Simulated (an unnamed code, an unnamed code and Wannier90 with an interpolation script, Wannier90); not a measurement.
Rows from a G0W0 calculation on CaC2 (C2/m) (unnamed code; G0W0 on LDA, plane waves, PAW; 6×6×2 mesh, 365 empty bands, screening to 140 eV), in eV. Spin-orbit coupling is left out.

```tsv
row	Σx	Σc	Vxc	Z
A	-6.43	-3.75	-11.32	0.80
B	-7.60	-4.32	-13.18	0.78
C	-19.09	3.23	-14.99	0.74
D	-19.24	3.03	-15.38	0.74
E	-6.05	-4.73	-12.36	0.80
F	-6.19	-4.60	-12.18	0.80
```

**Question.** Which rows are filled states and which are empty ones, and how can one tell?

Filled: C and D. Empty: A, B, E and F. The sign of Σc tells: for a filled state bare exchange, which holds its interaction with itself, lies below Vxc (Σx − Vxc is -3.9 eV or lower here) and screening gives part back as a positive Σc. For an empty state Σx lies above Vxc (+4.9 eV or more) and the Coulomb hole leaves Σc negative.

Measured cost: 18 min on 4 threads of Arm Neoverse V1, shared host (unnamed code, G0W0, LDA, CaC2, 6 atoms, k-mesh 6×6×2, cutoff 420 eV, 365 empty bands, screening cutoff 140 eV, contour deformation).

[Paths, hosts, dates, memory and timing lines, banners, echoed tables and standing remarks are left out of the program output.]

[Logs are printed without paths, hosts, clocks, repeated set-up lines and the standing remarks that a program may print on its own settings, such as how far it seeks lower states.]

[Runs of the session that timed out or met a known fault of the program may be left out.]

[Hosts, paths, dates, database ids (printed as entryN), source tags and the programs' standing remarks are cut or masked in the printed files.]
